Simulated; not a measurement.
# BaZrS3 (Pnma): how G0W0 depends on its starting point, part 2 of 2

One-shot GW is not self-consistent; how far does the start matter for BaZrS3 (Pnma)?

G0W0 on several functionals, plane waves, PAW. Known limits of the many-body steps: not at the basis limit; no spin-orbit coupling; coarse k mesh.

So far. Step 2 (G0W0 on LDA): The gap on the mesh goes from 0.85 eV to 1.67 eV, a correction of +0.82 eV. Between the two edge states, bare exchange in place of the xc potential would open the gap by 7.43 eV, and correlation takes back 6.62 eV.

In doubt: masses and optical values from hybrid runs of this build are listed as unsure (step 4), which bears on the screening that GW takes from such a start.

## 3. G0W0 on PBE

The same correction from a different start measures what one shot leaves open.

This step: G0W0 on PBE, plane waves, PAW.

The input, input.yaml:

```yaml
crystal:
  lattice:
    - [7.054, 0.0, 0.0]
    - [0.0, 9.9736, 0.0]
    - [0.0, 0.0, 7.061]
  atoms:
    - { symbol: Ba, position: [0.0467139228, 0.25, 0.0083856206] }
    - { symbol: Ba, position: [0.4532860772, 0.75, 0.5083856206] }
    - { symbol: Ba, position: [0.5467139228, 0.25, 0.4916143794] }
    - { symbol: Ba, position: [0.9532860772, 0.75, 0.9916143794] }
    - { symbol: Zr, position: [0.0, 0.0, 0.5] }
    - { symbol: Zr, position: [0.5, 0.0, 0.0] }
    - { symbol: Zr, position: [0.5, 0.5, 0.0] }
    - { symbol: Zr, position: [0.0, 0.5, 0.5] }
    - { symbol: S, position: [0.9940911329, 0.25, 0.5669055681] }
    - { symbol: S, position: [0.5059088671, 0.75, 0.0669055681] }
    - { symbol: S, position: [0.4940911329, 0.25, 0.9330944319] }
    - { symbol: S, position: [0.0059088671, 0.75, 0.4330944319] }
    - { symbol: S, position: [0.2103586645, 0.9652862086, 0.7887166129] }
    - { symbol: S, position: [0.2896413355, 0.0347137914, 0.2887166129] }
    - { symbol: S, position: [0.7103586645, 0.5347137914, 0.7112833871] }
    - { symbol: S, position: [0.7896413355, 0.4652862086, 0.2112833871] }
    - { symbol: S, position: [0.7896413355, 0.0347137914, 0.2112833871] }
    - { symbol: S, position: [0.7103586645, 0.9652862086, 0.7112833871] }
    - { symbol: S, position: [0.2896413355, 0.4652862086, 0.2887166129] }
    - { symbol: S, position: [0.2103586645, 0.5347137914, 0.7887166129] }
kpoints:
  mp_grid: { grid: [2, 2, 2] }
hamiltonian:
  xc: pbe
scf:
  occupations: { method: fixed }
gw:
  n_empty_bands: 689
  ecut_chi: 72
  qp_bands: [v2, c2]
  qp_kpoints: band_edges
  screening: { model: contour_deformation }
```

The run is started by

```bash
> dft run input.yaml --threads 32 --pin off --max-ram 129024MiB --backend cuda --events-out ev --progress --plain --runs-dir out --devices 1 --max-vram 157GiB  # rebuilt from the run's record
```

Numbers of over 12 decimals in the logs are rounded to 6 here.

Log:

```text
GPUs: using 1 of 1 available (devices: 1).
[...]
GPU FFT provider: cuFFT
GPU libraries: cuBLAS 13.8.1, cuFFT 12.4.0, cuSOLVER 12.3.2
[...]
Crystal: 20 atoms, lattice volume = 496.768 Å³
Basis set: ecut = 420 eV, 9753 PW (Γ)
Bands: 100, of which v1, the nominal top of the filled ones, is band 80 counted from 1 (79 counted from 0)
Symmetry: 8 space group operations
[...]
k-points: 8
[...]
GPU buffer pool allocated for 165888 grid points (all kernels)
[...]
SCF iter   1: F=—  HF=-51395.112713 eV  |F-HF|=—  |Δ(HF+E_count)|=         —  Δρ=1.26e-3  dr2=4.10e-3  ethr=1.77e-3  ⟨swp⟩=4.9  Hψ=2934  notcnv=0  defer=124
[...]
SCF iter   6: F=-51395.116155 eV  HF=-51395.116155 eV  |F-HF|=8.29e-8  |Δ(HF+E_count)|=   8.86e-7  Δρ=3.84e-6  dr2=9.04e-8  ethr=6.25e-11  ⟨swp⟩=13.5  Hψ=4285  notcnv=0
SCF 1 converged in 6 iterations: F = -51395.116155 eV  dr2 = 9.04e-8
[...]
NSCF: frozen V_eff on 8 k-points
[...]
G₀W₀ screening: q 1/8
[... further progress lines ...]
SCF converged after 6 iterations
Free energy (F): -51395.116155 eV
[...]
Internal energy: -51395.116155 eV  (E = F + TS)
E sigma→0 (E₀):  -51395.116155 eV
Fermi energy:    7.472871 eV
[...]
--- Band table (eV; the first three rows and the last of 8) ---
[... rows of the band table ...]
[...]
0    79      7.4117   -18.1632     2.2684   -15.7082  0.7289     7.2240     7.2250  root
     0    80      7.4729   -18.2916     2.3542   -15.7441  0.7270     7.2784     7.2796  root
     0    81      8.4470    -9.5662    -4.2586   -14.3638  0.7447     8.9958     8.9860  root
     0    82      8.5037   -10.0372    -4.1169   -14.6801  0.7400     9.0391     9.0297  root
     1    79      7.1696   -17.6055     2.4468   -14.9277  0.7165     6.9367     6.9386  root
     1    80      7.1696   -17.6055     2.4468   -14.9277  0.7165     6.9367     6.9386  root
     1    81      9.5095   -10.4590    -4.4481   -15.4776  0.7262    10.0941    10.0801  root
     1    82      9.5095   -10.4590    -4.4481   -15.4776  0.7262    10.0941    10.0801  root
[...]
7    79      7.0596   -17.4520     2.4621   -14.7556  0.7151     6.8233     6.8254  root
     7    80      7.0596   -17.4520     2.4621   -14.7556  0.7151     6.8233     6.8254  root
     7    81      9.5789   -10.6114    -4.4877   -15.6799  0.7255    10.1757    10.1598  root
     7    82      9.5789   -10.6114    -4.4877   -15.6799  0.7255    10.1757    10.1598  root
```

It took 10 s on 1 × NVIDIA GB200 with 32 threads of Arm Neoverse V2, shared host; peak memory 3.3 GiB.

This step gave:

```yaml
bands_summed: 769
rpa_eps_infinity_on_this_mesh_eigenvalues: 11.59, 12.67, 14.73
plane_waves_in_the_screening_matrix: 673
q_points_in_the_mesh: 8
g0w0_gap_on_the_mesh: 1.706 eV
k_of_the_valence_top: 0, 0, 0
k_of_the_conduction_bottom: 0, 0, 0
starting_gap_on_the_mesh: 0.9741 eV
z_at_the_valence_top: 0.7270
z_at_the_conduction_bottom: 0.7447
least_direct_g0w0_gap_on_the_computed_points: 1.706 eV
```

Against the run with 2×2×2 mesh, 689 empty bands, screening to 72 eV on LDA, the gap moves by +0.04 eV, while the start moved by +0.13 eV.

## 4. G0W0 on HSE06

This step: G0W0 on HSE06, plane waves, PAW.

input.yaml: that of step 3 with these lines changed.

```diff
@@ -29,3 +29,3 @@
 hamiltonian:
-  xc: pbe
+  xc: hse06
 scf:
```

Log:

```text
GPUs: using 1 of 1 available (devices: 1).
[...]
davidson cushion auto → on  (no smearing: the cushion is to keep the highest requested band from converging to the state above it; pin scf.eigensolver.cushion to override)
[...]
Crystal: 20 atoms, lattice volume = 496.768 Å³
Basis set: ecut = 420 eV, 9753 PW (Γ)
Bands: 100, of which v1, the nominal top of the filled ones, is band 80 counted from 1 (79 counted from 0)
Symmetry: 8 space group operations
[...]
1    81      9.8044    -9.9579    -4.2911   -14.6079  0.7671    10.1660    10.1634  root
     1    82      9.8044    -9.9579    -4.2911   -14.6079  0.7671    10.1660    10.1634  root
[...]
7    79      6.4666   -17.5340     2.2754   -15.3621  0.7579     6.5698     6.5701  root
     7    80      6.4666   -17.5340     2.2754   -15.3621  0.7579     6.5698     6.5701  root
     7    81      9.8794   -10.1284    -4.3228   -14.8162  0.7642    10.2473    10.2444  root
     7    82      9.8794   -10.1284    -4.3228   -14.8162  0.7642    10.2473    10.2444  root
[key lines of the parts left out:]
Free energy (F): -51432.264076 eV
Fermi energy:    6.893277 eV
```

Run time: 55 s. Hardware: 1 × NVIDIA GB200 with 32 threads; peak memory 4 GiB.

Numbers from this step:

| Property | Result |
| --- | --- |
| bands summed | 769 |
| RPA ε∞ on this mesh (eigenvalues) | 7.208, 7.606, 8.222 |
| plane waves in the screening matrix | 673 |
| G0W0 gap on the mesh | 1.987 eV |
| k of the valence top | 0, 0, 0 |
| k of the conduction bottom | 0, 0, 0 |
| starting gap on the mesh | 1.777 eV |
| least direct G0W0 gap on the computed points | 1.987 eV |

Against the run with 2×2×2 mesh, 689 empty bands, screening to 72 eV on PBE, the gap moves by +0.28 eV, while the start moved by +0.80 eV.

## 5. Side by side

All on the 2×2×2 mesh with 689 empty bands and screening to 72 eV. Times are wall times on 1 × NVIDIA GB200 with 32 threads of Arm Neoverse V2, shared host, good to a factor of about two.

```
start  starting gap (eV)  shift (eV)  G0W0 gap (eV)  RPA ε∞ (harmonic mean)  Z (valence, conduction)  time
  LDA               0.85       +0.82           1.67                   14.90               0.72, 0.74  11 s
  PBE               0.97       +0.73           1.71                   12.87               0.73, 0.74  10 s
HSE06               1.78       +0.21           1.99                    7.66               0.77, 0.78  55 s
```

The parts of the quasiparticle energy at the two band edges (eV; QP = start + Σx + Σc − Vxc):

```
  run               edge  start      Σx     Σc     Vxc     Z    QP
  LDA        valence top   7.25  -18.27   2.29  -15.91  0.72  7.18
  LDA  conduction bottom   8.10   -9.56  -4.33  -14.63  0.74  8.85
  PBE        valence top   7.47  -18.29   2.35  -15.74  0.73  7.28
  PBE  conduction bottom   8.45   -9.57  -4.26  -14.36  0.74  8.99
HSE06        valence top   6.89  -18.34   2.18  -16.29  0.77  7.03
HSE06  conduction bottom   8.67   -9.14  -4.10  -13.58  0.78  9.02
```

For a hybrid start, Vxc holds its share of exact exchange.

## 6. What came out

* G0W0@LDA: 1.67 eV (start 0.85 eV)
* G0W0@PBE: 1.71 eV (start 0.97 eV)
* G0W0@HSE06: 1.99 eV (start 1.78 eV)
* known limits: not at the basis limit; no spin-orbit coupling; coarse k mesh

**Reading.** The starting gaps span 0.93 eV and the G0W0 gaps 0.32 eV. Between LDA and HSE06, 0.32 eV of the 0.93 eV survives, 35 %. HSE06 screens less than LDA (ε∞ 7.66 against 14.90). Of the 0.32 eV by which its G0W0 gap is higher, the correlation part gives +0.34 eV, and exchange with the one-particle terms, which follow the orbitals, −0.02 eV. The smallest correction, +0.21 eV, is on HSE06, the start nearest to reproducing itself. Bands and cutoff are finite, so the gap is not at the basis limit. The miss can reach some tenths of an eV and take either sign; the mesh is an error of its own. The 2×2×2 mesh is coarse for this cell (its supercell is 14 Å along the shortest edge). The RPA ε∞ on it, from the LDA start, is 13.26, 14.67 and 17.34; such meshes misread the long-range screening, most where the gap is narrow. The many-body steps are scalar-relativistic: spin-orbit coupling is not in them.

[Paths, hosts, dates, memory and timing lines, banners, echoed tables and standing remarks are left out of the program output.]

[Logs are printed without paths, hosts, clocks, repeated set-up lines and the standing remarks that a program may print on its own settings, such as how far it seeks lower states.]

[Runs of the session that timed out or met a known fault of the program may be left out.]

[Cells called generated may have been cut or substituted from an entry of the Crystallography Open Database or the Materials Project.]

[Hosts, paths, dates, database ids (printed as entryN), source tags and the programs' standing remarks are cut or masked in the printed files.]
